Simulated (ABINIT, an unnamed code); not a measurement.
# How the form of the self-energy moves the gap of ZnS2 (Pa-3)

Wanted: the gap of ZnS2 (Pa-3) under several approximations, with cost.

Calculated with ABINIT 10.8.3; LDA and many-body steps on it, plane waves.

### Step 1. The starting structure

Symmetry: Pa-3, No. 205, cubic system. The conventional cell has a = 5.945 Å, b = 5.945 Å, c = 5.945 Å, α = 90.00°, β = 90.00°, γ = 90.00°. Zn has 6 S at 2.52 Å nearest. Nearest to S lie 1 S at 2.06 Å and 3 Zn at 2.52 Å. Farther neighbours and most contacts between anions are not listed.

Structure file:

```cif
data_structure
_symmetry_space_group_name_H-M 'Pa-3'
_symmetry_Int_Tables_number 205
_cell_length_a 5.9454
_cell_length_b 5.9454
_cell_length_c 5.9454
_cell_angle_alpha 90.000
_cell_angle_beta 90.000
_cell_angle_gamma 90.000
_cell_volume 210.16
loop_
_atom_site_label
_atom_site_type_symbol
_atom_site_symmetry_multiplicity
_atom_site_Wyckoff_symbol
_atom_site_fract_x
_atom_site_fract_y
_atom_site_fract_z
_atom_site_occupancy
Zn1 Zn 4 a 0.50000 0.50000 0.00000 1
S1 S 8 c 0.10025 0.89975 0.39975 1
```

The cell and positions are those that the Materials Project relaxed with its own functionals (PBE, PBE+U or r2SCAN), kept fixed.

### Step 2. Empty states on the mesh, 2×2×2 mesh, 771 bands

This step: ABINIT 10.8.3; DFT, LDA, plane waves, norm-conserving pseudopotentials.

The sums over transitions need many empty states on a uniform mesh; this step solves for them.

run.abi reads:

```
acell 3*1.0 Angstrom
rprim 
  5.945430460000 0.000000000000 0.000000000000
  0.000000000000 5.945430460000 0.000000000000
  0.000000000000 0.000000000000 5.945430460000
ntypat 2
znucl 30 16
natom 12
typat 1 1 1 1 2 2 2 2 2 2 2 2
xred 
  0.500000000000 0.500000000000 0.000000000000
  0.500000000000 0.000000000000 0.500000000000
  0.000000000000 0.500000000000 0.500000000000
  0.000000000000 0.000000000000 0.000000000000
  0.100246390000 0.899753610000 0.399753610000
  0.899753610000 0.399753610000 0.100246390000
  0.399753610000 0.100246390000 0.899753610000
  0.600246390000 0.600246390000 0.600246390000
  0.899753610000 0.100246390000 0.600246390000
  0.100246390000 0.600246390000 0.899753610000
  0.600246390000 0.899753610000 0.100246390000
  0.399753610000 0.399753610000 0.399753610000
pp_dirpath "pseudos"
pseudos "Zn.upf, S.upf"
ecut 30
ngkpt 2 2 2
nshiftk 1
shiftk 0 0 0
kptopt 1
chksymbreak 0
iscf -2
irdden 1
istwfk *1
nband 771
nbdbuf 70
tolwfr 1e-09
nstep 60
prtvol 0
indata_prefix "in"
outdata_prefix "out"
tmpdata_prefix "tmp"
```

Started as:

```console
OMP_NUM_THREADS=4 mpirun -n 4 abinit run.abi > log
```

Numbers of over 12 decimals in the logs are rounded to 6 here.

Output:

```text
.Version 10.8.3 of ABINIT. v10.8.2 released Aug 2026.

 Symmetries : space group Pa -3 (#205); Bravais cP (primitive cubic)
[... echo of the input left out ...]
== DATASET  1 ==================================================================
-   mpi_nproc: 4, omp_nthreads: 4 (-1 if OMP is not activated)

--- !DatasetInfo
iteration_state: {dtset: 1, }
dimensions: {natom: 12, nkpt: 4, mband: 771, nsppol: 1, nspinor: 1, nspden: 1, mpw: 11152, }
cutoff_energies: {ecut:  30.0, pawecutdg:  -1.0, }
[...]
4.46850    4.46858    4.47259    4.47261    4.47271    4.47287    4.48018    4.48486
   4.48523    4.48543    4.49639    4.49654    4.49793    4.50467    4.50670    4.51587
   4.51778    4.51996    4.54214
 prteigrs : prtvol=0 or 1, do not print more k-points.

== END DATASET(S) ==============================================================
================================================================================

 -outvars: echo values of variables after computation  --------
            nband         771
             nkpt           4
          spgroup         205
 [... the other variables as echoed above ...]

 Calculation completed.
```

Elapsed: 6.4 min, on 4 MPI ranks of Arm Neoverse V2, shared host; peak memory 1 GiB.

Numbers from this step:

```
gap                                                           : 1.640 eV
k of the valence top                                          : 0, 0, 0
k of the conduction bottom                                    : 0, 0, 0
least direct gap                                              : 1.640 eV
k points computed                                             : 4
lowest point of the top converged band, above the valence top : 110.0333 eV
```

On this mesh the gap is 1.640 eV.

The density comes from a self-consistent run that is not shown.

### Step 3. Screening, 2×2×2 mesh, 323 bands, screening to 176.9 eV

The RPA dielectric matrix is built and inverted for each q.

This step: RPA screening on LDA, plane waves, norm-conserving pseudopotentials.

Edit run.abi of step 2 so:

```diff
@@ -30,10 +30,11 @@
 chksymbreak 0
-iscf -2
-irdden 1
 istwfk *1
-nband 771
-nbdbuf 70
-tolwfr 1e-09
-nstep 60
-prtvol 0
+occopt 1
+irdwfk 1
+optdriver 3
+nband 323
+ecuteps 6.5
+inclvkb 2
+awtr 1
+symchi 1
 indata_prefix "in"
```

Started as:

```console
OMP_NUM_THREADS=1 mpirun -n 16 abinit run.abi > log
```

Output:

```text
.Version 10.8.3 of ABINIT. v10.8.2 released Aug 2026.

 Symmetries : space group Pa -3 (#205); Bravais cP (primitive cubic)
[... echo of the input left out ...]
== DATASET  1 ==================================================================
-   mpi_nproc: 16, omp_nthreads: 1 (-1 if OMP is not activated)

--- !DatasetInfo
iteration_state: {dtset: 1, }
dimensions: {natom: 12, nkpt: 4, mband: 323, nsppol: 1, nspinor: 1, nspden: 1, mpw: 11152, }
cutoff_energies: {ecut:  30.0, pawecutdg:  -1.0, }
electrons: {nelect:   1.28000000E+02, charge:   0.00000000E+00, occopt:   1.00000000E+00, tsmear:   1.00000000E-02, }

 SCREENING: Calculation of the susceptibility and dielectric matrices

 Based on a program developped by R.W. Godby, V. Olevano, G. Onida, and L. Reining.
 Incorporated in ABINIT by V. Olevano, G.-M. Rignanese, and M. Torrent.
.Using double precision arithmetic ; gwpc =  8

[... cell and pseudopotentials left out ...]
--------------------------------------------------------------------------------

 ==== K-mesh for the wavefunctions ====
 Number of points in the irreducible wedge :     4
[... list of points left out ...]
 Together with 24 symmetry operations and time-reversal symmetry
 yields     8 points in the full Brillouin Zone.

 ==== Q-mesh for the screening function ====
 Number of points in the irreducible wedge :     4
[... list of points left out ...]
 Together with 24 symmetry operations and time-reversal symmetry
 yields     8 points in the full Brillouin Zone.

 setmesh: FFT mesh size selected  =    48x   48x   48
          total number of points  =       110592

 vcoul_init : cutoff-mode = AUXILIARY_FUNCTION
 q-points for optical limit:   1
     1)      0.000010    0.000020    0.000030

- screening: taking advantage of time-reversal symmetry
- Maximum band index for partially occupied states nbvw = 64
- Remaining bands to be divided among processors   nbcw = 259
- Number of bands treated by each node ~16

 Number of electrons calculated from density =  128.0000; Expected =  128.0000
 average of density, n =  0.090253
 r_s =    1.3830
 omega_plasma =   28.9793 [eV]

 calculating chi0 at frequencies [eV] :
  1    0.000000E+00    0.000000E+00
  2    0.000000E+00    2.897926E+01

--------------------------------------------------------------------------------
  q-point number  1        q = ( 0.000000, 0.000000, 0.000000) [r.l.u.]
--------------------------------------------------------------------------------
[... chi0 elements left out ...]
 For q-point:  0.000010 0.000020 0.000030
  dielectric constant =   9.5987
  dielectric constant without local fields =  10.6343

  Average fulfillment of the sum rule on Im[epsilon] for q-point    1 :     44.34  [%]
[... wings left out ...]
  q-point number  2        q = ( 0.500000, 0.000000, 0.000000) [r.l.u.]
--------------------------------------------------------------------------------
[... chi0 elements left out ...]
  Average fulfillment of the sum rule on Im[epsilon] for q-point    2 :     46.90  [%]

 [... 2 further q-points ...]
```

Elapsed: 3.1 min, on 16 MPI ranks; peak memory 14 GiB; 50 min of CPU time.

This step gave:

```
ε∞ with local fields, on this mesh, along the program's q direction : 9.599
the same without local fields                                       : 10.63
plasma frequency                                                    : 28.98 eV
plane waves in the screening matrix                                 : 1141
```

Local fields lower ε∞ by 10 %. On a Γ-centred mesh this coarse the value itself is usually too large, while a short band sum pulls it down.

### Step 4. G0W0, Godby-Needs plasmon pole

The self-energy is evaluated for the states that the input lists, and the levels follow from it, in one-shot runs by the linearised quasiparticle equation.

This step: G0W0 on LDA, plane waves, norm-conserving pseudopotentials.

Edit run.abi of step 3 so:

```diff
@@ -33,8 +33,15 @@
 irdwfk 1
-optdriver 3
+optdriver 4
 nband 323
+gwcalctyp 0
+ecutsigx 30
+symsigma 1
+nkptgw 1
+kptgw 
+  0.0000000000 0.0000000000 0.0000000000
+bdgw 
+  63 66
 ecuteps 6.5
-inclvkb 2
-awtr 1
-symchi 1
+irdscr 1
+ppmodel 1
 indata_prefix "in"
```

Output:

```text
.Version 10.8.3 of ABINIT. v10.8.2 released Aug 2026.

 Symmetries : space group Pa -3 (#205); Bravais cP (primitive cubic)
[... echo of the input left out ...]
== DATASET  1 ==================================================================
-   mpi_nproc: 16, omp_nthreads: 1 (-1 if OMP is not activated)

--- !DatasetInfo
iteration_state: {dtset: 1, }
dimensions: {natom: 12, nkpt: 4, mband: 323, nsppol: 1, nspinor: 1, nspden: 1, mpw: 11152, }
cutoff_energies: {ecut:  30.0, pawecutdg:  -1.0, }
electrons: {nelect:   1.28000000E+02, charge:   0.00000000E+00, occopt:   1.00000000E+00, tsmear:   1.00000000E-02, }

 SIGMA: Calculation of the GW corrections

 Based on a program developped by R.W. Godby, V. Olevano, G. Onida, and L. Reining.
 Incorporated in ABINIT by V. Olevano, G.-M. Rignanese, and M. Torrent.
.Using double precision arithmetic ; gwpc =  8

[... cell and pseudopotentials left out ...]
--------------------------------------------------------------------------------

 ==== K-mesh for the wavefunctions ====
 Number of points in the irreducible wedge :     4
[... list of points left out ...]
 Together with 24 symmetry operations and time-reversal symmetry
 yields     8 points in the full Brillouin Zone.

 ==== Q-mesh for screening function ====
 Number of points in the irreducible wedge :     4
[... list of points left out ...]
 Together with 24 symmetry operations and time-reversal symmetry
 yields     8 points in the full Brillouin Zone.

 vcoul_init : cutoff-mode = AUXILIARY_FUNCTION
 q-points for optical limit:   1
     1)      0.000010    0.000020    0.000030
 setmesh: FFT mesh size selected  =    60x   60x   60
          total number of points  =       216000

 Number of electrons calculated from density =  128.0000; Expected =  128.0000
 average of density, n =  0.090253
 r_s =    1.3830
 omega_plasma =   28.9793 [eV]

 === KS Band Gaps ===
  >>>> For spin  1
   Minimum direct gap =   1.6397 [eV], located at k-point      :   0.0000  0.0000  0.0000
   Fundamental gap    =   1.6397 [eV], Top of valence bands at :   0.0000  0.0000  0.0000
                                       Bottom of conduction at :   0.0000  0.0000  0.0000
 SIGMA fundamental parameters:
 PLASMON POLE MODEL  1
 number of plane-waves for SigmaX                11067
 number of plane-waves for SigmaC and W           1141
 number of plane-waves for wavefunctions         11067
 number of bands                                   323
 number of independent spin polarizations            1
 number of spinorial components                      1
 number of k-points in IBZ                           4
 number of q-points in IBZ                           4
 number of symmetry operations                      24
 number of k-points in BZ                            8
 number of q-points in BZ                            8
 number of frequencies for dSigma/dE                 9
 frequency step for dSigma/dE [eV]                0.25
 number of omega for Sigma on real axis              0
 max omega for Sigma on real axis  [eV]           0.00
 zcut for avoiding poles [eV]                     0.10

 EPSILON^-1 parameters (SCR file):
 dimension of the eps^-1 matrix on file           1141
 dimension of the eps^-1 matrix used              1141
 number of plane-waves for wavefunctions         11067
 number of bands                                   323
 number of q-points in IBZ                           4
 number of frequencies                               2
 number of real frequencies                          1
 number of imag frequencies                          1

 matrix elements of self-energy operator (all in [eV])

 Perturbative Calculation

--- !SelfEnergy_ee
iteration_state: {dtset: 1, }
kpoint     : [   0.000,    0.000,    0.000, ]
spin       : 1
KS_gap     :    1.640
QP_gap     :    2.677
Delta_QP_KS:    1.037
data: !SigmaeeData |
     Band     E0 <VxcDFT>   SigX SigC(E0)      Z dSigC/dE  Sig(E)    E-E0       E
       63   5.708 -15.516 -18.122   2.085   0.783  -0.278 -15.924  -0.408   5.300
       64   5.708 -15.516 -18.122   2.085   0.783  -0.278 -15.924  -0.408   5.300
       65   7.348 -11.786  -6.981  -4.008   0.790  -0.266 -11.157   0.629   7.977
       66   7.832 -13.778  -8.628  -4.069   0.797  -0.255 -12.916   0.862   8.693

== END DATASET(S) ==============================================================
================================================================================

 -outvars: echo values of variables after computation  --------
           etotal      0.0000000000E+00
            nband         323
             nkpt           4
          spgroup         205
 [... the other variables as echoed above ...]

 Calculation completed.
```

Run time: 20 s. Hardware: 16 MPI ranks; peak memory 9.9 GiB.

Numbers from this step:

```
G0W0 gap on the points computed              : 2.677 eV
starting gap on the mesh                     : 1.640 eV
k of the valence top                         : 0, 0, 0
k of the conduction bottom                   : 0, 0, 0
Z at the valence top                         : 0.783
Z at the conduction bottom                   : 0.79
least direct G0W0 gap on the computed points : 2.677 eV
```

The gap on the mesh goes from 1.64 eV to 2.68 eV, a correction of +1.04 eV.

### Step 5. G0W0, von der Linden-Horsch plasmon pole

Edit run.abi of step 4 so:

```diff
@@ -45,3 +45,3 @@
 irdscr 1
-ppmodel 1
+ppmodel 3
 indata_prefix "in"
```

Output:

```text
.Version 10.8.3 of ABINIT. v10.8.2 released Aug 2026.

 Symmetries : space group Pa -3 (#205); Bravais cP (primitive cubic)
[... echo of the input left out ...]
== DATASET  1 ==================================================================
-   mpi_nproc: 16, omp_nthreads: 1 (-1 if OMP is not activated)

--- !DatasetInfo
iteration_state: {dtset: 1, }
dimensions: {natom: 12, nkpt: 4, mband: 323, nsppol: 1, nspinor: 1, nspden: 1, mpw: 11152, }
cutoff_energies: {ecut:  30.0, pawecutdg:  -1.0, }
electrons: {nelect:   1.28000000E+02, charge:   0.00000000E+00, occopt:   1.00000000E+00, tsmear:   1.00000000E-02, }

 SIGMA: Calculation of the GW corrections

 Based on a program developped by R.W. Godby, V. Olevano, G. Onida, and L. Reining.
 Incorporated in ABINIT by V. Olevano, G.-M. Rignanese, and M. Torrent.
.Using double precision arithmetic ; gwpc =  8

[... cell and pseudopotentials left out ...]
--------------------------------------------------------------------------------

 ==== K-mesh for the wavefunctions ====
 Number of points in the irreducible wedge :     4
[... list of points left out ...]
 Together with 24 symmetry operations and time-reversal symmetry
 yields     8 points in the full Brillouin Zone.

 ==== Q-mesh for screening function ====
 Number of points in the irreducible wedge :     4
[... list of points left out ...]
 Together with 24 symmetry operations and time-reversal symmetry
 yields     8 points in the full Brillouin Zone.

 vcoul_init : cutoff-mode = AUXILIARY_FUNCTION
 q-points for optical limit:   1
     1)      0.000010    0.000020    0.000030
 setmesh: FFT mesh size selected  =    60x   60x   60
          total number of points  =       216000

 Number of electrons calculated from density =  128.0000; Expected =  128.0000
[...]
number of k-points in IBZ                           4
 number of q-points in IBZ                           4
 number of symmetry operations                      24
 number of k-points in BZ                            8
 number of q-points in BZ                            8
 number of frequencies for dSigma/dE                 9
 frequency step for dSigma/dE [eV]                0.25
 number of omega for Sigma on real axis              0
 max omega for Sigma on real axis  [eV]           0.00
 zcut for avoiding poles [eV]                     0.10

 EPSILON^-1 parameters (SCR file):
 dimension of the eps^-1 matrix on file           1141
 dimension of the eps^-1 matrix used              1141
 number of plane-waves for wavefunctions         11067
 number of bands                                   323
 number of q-points in IBZ                           4
 number of frequencies                               2
 number of real frequencies                          1
 number of imag frequencies                          1

 matrix elements of self-energy operator (all in [eV])

 Perturbative Calculation

--- !SelfEnergy_ee
iteration_state: {dtset: 1, }
kpoint     : [   0.000,    0.000,    0.000, ]
spin       : 1
KS_gap     :    1.640
QP_gap     :    2.719
Delta_QP_KS:    1.080
data: !SigmaeeData |
     Band     E0 <VxcDFT>   SigX SigC(E0)      Z dSigC/dE  Sig(E)    E-E0       E
       63   5.708 -15.516 -18.122   1.753   0.839  -0.192 -16.231  -0.716   4.992
       64   5.708 -15.516 -18.122   1.753   0.839  -0.192 -16.231  -0.716   4.992
       65   7.348 -11.786  -6.981  -4.376   0.848  -0.180 -11.423   0.364   7.712
       66   7.832 -13.778  -8.628  -4.456   0.853  -0.172 -13.185   0.593   8.424

== END DATASET(S) ==============================================================
================================================================================

 -outvars: echo values of variables after computation  --------
           etotal      0.0000000000E+00
            nband         323
             nkpt           4
          spgroup         205
 [... the other variables as echoed above ...]

 Calculation completed.
```

Elapsed: 42 s, on 16 MPI ranks; peak memory 6.5 GiB; 11 min of CPU time.

Numbers from this step:

| Quantity | Value |
| --- | --- |
| G0W0 gap on the points computed | 2.720 eV |
| starting gap on the mesh | 1.640 eV |
| k of the valence top | 0, 0, 0 |
| k of the conduction bottom | 0, 0, 0 |
| Z at the valence top | 0.839 |
| Z at the conduction bottom | 0.848 |
| least direct G0W0 gap on the computed points | 2.720 eV |

Against G0W0 in ABINIT (2×2×2 mesh, 323 bands, screening to 176.9 eV, Godby-Needs plasmon pole), the gap moves by +0.043 eV.

[end of part 1 of 2]

[Paths, hosts, dates, memory and timing lines, banners, echoed tables and standing remarks are left out of the program output.]

[Logs are printed without paths, hosts, clocks, repeated set-up lines and the standing remarks that a program may print on its own settings, such as how far it seeks lower states.]

[Runs of the session that timed out or met a known fault of the program may be left out.]

[Hosts, paths, dates, database ids (printed as entryN), source tags and the programs' standing remarks are cut or masked in the printed files.]

[G0W0 gaps are taken among the corrected bands and points alone; a level outside them can change the order at an edge.]

[Where the unnamed code stands beside ABINIT at settings called matched, ABINIT's density can come from a denser mesh and the files from another edition; pairs whose starting gaps differed by over 0.03 eV were left out, so agreement reads better than it is.]
